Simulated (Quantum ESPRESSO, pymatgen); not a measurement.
# Which functional reproduces the cell of Ba2MnMoO6?, part 2 of 2

A determination of Ba2MnMoO6 (Zeitschrift fuer Naturforschung, Teil B. Anorganische Chemie, Organische Chemie 58 571 2003; from the Crystallography Open Database) has the symmetry Fm-3m by its coordinates and, in the standard setting, a = 8.1817 Å; the temperature isn't stated. Of 1 other database entry left by a screen for date, conditions and known doubts (one for each paper, copies merged, outliers from papers on other subjects dropped), 1 agrees within 0.3 % on the edges; its volume differs by -0.5 %. The runs start from another database entry of the same phase, one of these (a = 8.1680 Å). The calculations give a static lattice, without the thermal and zero-point expansion that the measured cell holds, so a cell somewhat smaller than measured can be the better one. The base settings aren't converged: a denser mesh moves the PBEsol volume by +0.3 %. How near does each level of theory come, and at what cost?

Plane-wave DFT relaxations.

So far, conv a (Å): step 2 (PBEsol, the base run (Quantum ESPRESSO, GBRV 1.5 ultrasoft)) 8.01; step 3 (LDA) 7.82; step 4 (vdW-DF-cx) 8.04.

### Step 5. rVV10

Level of this step: DFT, rVV10, plane waves, GBRV 1.5 ultrasoft potentials, scalar-relativistic, ferromagnetic start, cell and ions relaxed at zero pressure, no thermal or zero-point expansion (Quantum ESPRESSO).

rVV10 joins a stiff exchange to a nonlocal correlation term; it runs on the PBE potentials.

Contents of pw.in:

```
&control
  calculation = 'vc-relax'
  pseudo_dir = './'
  outdir = './tmp'
  disk_io = 'none'
  tstress = .true.
  tprnfor = .true.
  forc_conv_thr = 3.89e-04
  etot_conv_thr = 1.0e-4
  nstep = 60
/
&system
  ibrav = 0
  nat = 10
  ntyp = 4
  ecutwfc = 40
  ecutrho = 240
  occupations = 'smearing'
  smearing = 'fd'
  degauss = 0.00367
  input_dft = 'rvv10'
  nspin = 2
  starting_magnetization(2) = 0.60
  starting_magnetization(3) = 0.40
/
&electrons
  conv_thr = 5.0e-08
  mixing_beta = 0.4
  electron_maxstep = 120
/
&ions
/
&cell
  press_conv_thr = 0.15
/
ATOMIC_SPECIES
  Ba 137.327 ba_pbe_v1.uspp.F.UPF
  Mn 54.938 mn_pbe_v1.5.uspp.F.UPF
  Mo 95.950 mo_pbe_v1.uspp.F.UPF
  O 15.999 o_pbe_v1.2.uspp.F.UPF
CELL_PARAMETERS angstrom
  0.00000000 4.08400000 4.08400000
  4.08400000 0.00000000 4.08400000
  4.08400000 4.08400000 0.00000000
ATOMIC_POSITIONS crystal
  Ba 0.25000000 0.25000000 0.25000000
  Ba 0.75000000 0.75000000 0.75000000
  Mn 0.00000000 0.00000000 0.00000000
  Mo 0.50000000 0.50000000 0.50000000
  O 0.73570000 0.26430000 0.26430000
  O 0.26430000 0.73570000 0.26430000
  O 0.26430000 0.73570000 0.73570000
  O 0.73570000 0.26430000 0.73570000
  O 0.26430000 0.26430000 0.73570000
  O 0.73570000 0.73570000 0.26430000
K_POINTS automatic
  6 6 6 0 0 0
```

Command:

```sh
OMP_NUM_THREADS=1 mpirun -n 4 pw.x -nk 4 -in pw.in > pw.x.log
```

What it wrote:

```text
[banner, memory and clock lines left out]
Program PWSCF v.7.5 starts

          URL

     IMPORTANT: XC functional enforced from input :
     Exchange-correlation= RVV10
                           (   1   4  13   4  26   0   0)
     Any further DFT definition will be discarded
     Please, verify this is what you really want

     Message from routine setup:
[...]
Computing stress (Cartesian axis) and pressure

     negative rho (up, down):  8.733E-02 8.776E-02
          total   stress  (Ry/bohr**3)                   (kbar)     P=        0.30
[...]
0.00000000   0.00000206  -0.00000000            0.00        0.30       -0.00
  -0.00000000  -0.00000000   0.00000206           -0.00       -0.00        0.30

     Message from routine punch:
     Nothing written, as per user request (disk_io='none')

     [... timings left out ...]
[key lines of the parts left out:]
!    total energy              =    -686.67987394 Ry
total magnetization       =     4.45 Bohr mag/cell
the Fermi energy is    11.9291 ev
convergence has been achieved in  16 iterations
```

Run time: 6.2 min. Hardware: 4 MPI ranks of Arm Neoverse V2, shared host; peak memory 1.1 GiB; 25 min of CPU time.

Conventional cell: a = 8.2141 Å (+0.40 %); volume 13.855 Å³ an atom; total moment 4.45 μB a primitive cell.

rVV10: volume error +1.2 %, against -6.1 % for PBEsol; the edges move by 2.54 % at most. The moment changes too, from 3.51 to 4.45 μB, and moment and volume are coupled.

### Step 6. rev-vdW-DF2

rev-vdW-DF2 pairs the second vdW-DF kernel with a softer exchange; it runs on the PBE potentials.

pw.in, as its differences from that of step 5:

```diff
@@ -20,3 +20,3 @@
   degauss = 0.00367
-  input_dft = 'rvv10'
+  input_dft = 'vdw-df2-b86r'
   nspin = 2
```

What it wrote:

```text
[banner, memory and clock lines left out]
Program PWSCF v.7.5 starts

          URL

     IMPORTANT: XC functional enforced from input :
     Exchange-correlation= VDW-DF2-B86R
                           (   1   4  26   0   2   0   0)
     Any further DFT definition will be discarded
     Please, verify this is what you really want

     Message from routine setup:
[...]
Message from routine punch:
     Nothing written, as per user request (disk_io='none')

     [... timings left out ...]
Note: The following floating-point exceptions are signalling: IEEE_UNDERFLOW_FLAG
Note: The following floating-point exceptions are signalling: IEEE_UNDERFLOW_FLAG
Note: The following floating-point exceptions are signalling: IEEE_UNDERFLOW_FLAG
Note: The following floating-point exceptions are signalling: IEEE_UNDERFLOW_FLAG
[key lines of the parts left out:]
!    total energy              =    -686.18701240 Ry
total magnetization       =     4.03 Bohr mag/cell
the Fermi energy is    12.4443 ev
convergence has been achieved in  15 iterations
```

Elapsed: 7.2 min, on 4 MPI ranks; peak memory 1.1 GiB.

Conventional cell: a = 8.1106 Å (-0.87 %); volume 13.338 Å³ an atom; total moment 4.03 μB a primitive cell.

rev-vdW-DF2: volume error -2.6 %, against -6.1 % for PBEsol; the edges move by 1.25 % at most.

### Step 7. PBEsol (QE, PseudoDojo)

Quantum ESPRESSO runs PBEsol again with another set of potentials, PseudoDojo 0.4.1 norm-conserving, and a cutoff of 1143 eV that wasn't tested.

pw.in, as its differences from that of step 6:

```diff
@@ -15,4 +15,4 @@
   ntyp = 4
-  ecutwfc = 40
-  ecutrho = 240
+  ecutwfc = 84
+  ecutrho = 336
   occupations = 'smearing'
@@ -20,3 +20,2 @@
   degauss = 0.00367
-  input_dft = 'vdw-df2-b86r'
   nspin = 2
@@ -36,6 +35,6 @@
 ATOMIC_SPECIES
-  Ba 137.327 ba_pbe_v1.uspp.F.UPF
-  Mn 54.938 mn_pbe_v1.5.uspp.F.UPF
-  Mo 95.950 mo_pbe_v1.uspp.F.UPF
-  O 15.999 o_pbe_v1.2.uspp.F.UPF
+  Ba 137.327 Ba.upf
+  Mn 54.938 Mn.upf
+  Mo 95.950 Mo.upf
+  O 15.999 O.upf
 CELL_PARAMETERS angstrom
```

What it wrote:

```text
[banner, memory and clock lines left out]
Program PWSCF v.7.5 starts

          URL

     Message from routine setup:
     using ibrav=0 with symmetry is DISCOURAGED, use correct ibrav instead

     G-vector sticks info

     bravais-lattice index     =            0
     lattice parameter (alat)  =      10.9144  a.u.
     unit-cell volume          =     919.3562 (a.u.)^3
     number of atoms/cell      =           10
[...]
Computing stress (Cartesian axis) and pressure

          total   stress  (Ry/bohr**3)                   (kbar)     P=       -1.95
[...]
0.00000000  -0.00001324   0.00000000            0.00       -1.95        0.00
   0.00000000   0.00000000  -0.00001324            0.00        0.00       -1.95

     Message from routine punch:
     Nothing written, as per user request (disk_io='none')

     [... timings left out ...]
[key lines of the parts left out:]
!    total energy              =    -669.12851150 Ry
total magnetization       =     3.55 Bohr mag/cell
the Fermi energy is    13.1573 ev
convergence has been achieved in  15 iterations
```

Elapsed: 11 min, on 4 MPI ranks; peak memory 1.1 GiB.

Conventional cell: a = 8.0016 Å (-2.20 %); volume 12.808 Å³ an atom; total moment 3.55 μB a primitive cell.

PBEsol (QE, PseudoDojo): volume error -6.5 %, against -6.1 % for PBEsol; the edges move by 0.11 % at most.

### Step 8. PBEsol-D3(BJ)

Semilocal functionals miss long-range dispersion, so an attractive term is added, which should shrink the cell.

pw.in, as its differences from that of step 7:

```diff
@@ -15,4 +15,4 @@
   ntyp = 4
-  ecutwfc = 84
-  ecutrho = 336
+  ecutwfc = 40
+  ecutrho = 240
   occupations = 'smearing'
@@ -20,2 +20,5 @@
   degauss = 0.00367
+  vdw_corr = 'dft-d3'
+  dftd3_version = 4
+  dftd3_threebody = .false.
   nspin = 2
@@ -35,6 +38,6 @@
 ATOMIC_SPECIES
-  Ba 137.327 Ba.upf
-  Mn 54.938 Mn.upf
-  Mo 95.950 Mo.upf
-  O 15.999 O.upf
+  Ba 137.327 ba_pbesol_v1.uspp.F.UPF
+  Mn 54.938 mn_pbesol_v1.5.uspp.F.UPF
+  Mo 95.950 mo_pbesol_v1.uspp.F.UPF
+  O 15.999 o_pbesol_v1.2.uspp.F.UPF
 CELL_PARAMETERS angstrom
```

What it wrote:

```text
[banner, memory and clock lines left out]
Program PWSCF v.7.5 starts

          URL

     Message from routine setup:
     using ibrav=0 with symmetry is DISCOURAGED, use correct ibrav instead

     G-vector sticks info

     bravais-lattice index     =            0
     lattice parameter (alat)  =      10.9144  a.u.
     unit-cell volume          =     919.3562 (a.u.)^3
     number of atoms/cell      =           10
[...]
Message from routine punch:
     Nothing written, as per user request (disk_io='none')

     [... timings left out ...]
Note: The following floating-point exceptions are signalling: IEEE_UNDERFLOW_FLAG
Note: The following floating-point exceptions are signalling: IEEE_UNDERFLOW_FLAG
Note: The following floating-point exceptions are signalling: IEEE_UNDERFLOW_FLAG
Note: The following floating-point exceptions are signalling: IEEE_UNDERFLOW_FLAG
[key lines of the parts left out:]
!    total energy              =    -685.21158929 Ry
total magnetization       =     3.13 Bohr mag/cell
the Fermi energy is    13.6270 ev
convergence has been achieved in  16 iterations
```

Elapsed: 6.4 min, on 4 MPI ranks; peak memory 0.99 GiB; 26 min of CPU time.

Conventional cell: a = 7.9363 Å (-3.00 %); volume 12.497 Å³ an atom; total moment 3.13 μB a primitive cell.

PBEsol-D3(BJ): volume error -8.7 %, against -6.1 % for PBEsol; the edges move by 0.93 % at most.

### Step 9. Side by side

```tsv
run	Δa (%)	ΔV (%)	largest atom shift from the start (Å)	wall time
PBEsol	-2.09	-6.1	0.066	6.5 min
LDA	-4.40	-12.6	0.121	8.4 min
vdW-DF-cx	-1.70	-5.0	0.063	7.2 min
rVV10	+0.40	+1.2	0.030	6.2 min
rev-vdW-DF2	-0.87	-2.6	0.046	7.2 min
PBEsol (QE, PseudoDojo)	-2.20	-6.5	0.067	11 min
PBEsol-D3(BJ)	-3.00	-8.7	0.083	6.4 min
```

Shifts are changes of fractional coordinates times the final cell. Quantum ESPRESSO times are on 4 MPI ranks of Arm Neoverse V2, shared host.

### Step 10. What came out

```
measured volume                            : 13.692 Å³ an atom
range over the levels shown, base settings : -12.6 to +1.2 %
a, rVV10                                   : 8.2141 Å (measured 8.1817 Å)
```

In words: Among the levels shown here at base settings, second runs of a level in another program or with other potentials apart, nearest the measured volume is rVV10 (+1.2 %) and furthest LDA (-12.6 %). Thermal and zero-point motion add to the measured volume, from a few tenths of a percent in stiff or open networks to a few percent in soft salts, soft metals and crystals of the lightest elements, and a static lattice lacks it, so the fair target lies somewhat below the measured value, by an amount that wasn't calculated. The other entries differ from the reference by up to 0.5 % in volume. The order among levels that lie close together is therefore not settled, and convergence was looked at for the base level at most. PBEsol adds 6.5 points of volume to LDA, and both lie below the measurement. Dispersion changes the volume by -2.6 points in PBEsol-D3(BJ). PBEsol (QE, PseudoDojo) lands -0.3 points from the PBEsol run with GBRV potentials; its own cutoff and mesh weren't tested. All magnetic runs start ferromagnetic and no other order was tried. Where the real compound is an antiferromagnet or a paramagnet, as most 3d oxides, halides and chalcogenides are, the errors mix the functional with the wrong order and are no fair test of it. A further PBEsol run with a denser mesh moved an edge by 0.11 % and the volume by +0.3 %, so the base settings aren't converged to better than that, and agreement or rank within it isn't safe. Among the Quantum ESPRESSO levels shown, wall times run from 6.2 min (rVV10) to 8.4 min (LDA); they depend on the number of relaxation steps and on a shared host as well as on the functional. The series held 9 more runs that this account leaves out, of which 2 used unsound settings on purpose. A further level at base settings is among them, so «nearest», «furthest» and the ranges hold for the levels shown alone.

[Logs are printed without paths, hosts, clocks, repeated set-up lines and the standing remarks that a program may print on its own settings, such as how far it seeks lower states.]

[Hosts, paths, dates, database ids (printed as entryN), source tags and the programs' standing remarks are cut or masked in the printed files.]

[Quantum ESPRESSO's closing line is left out.]
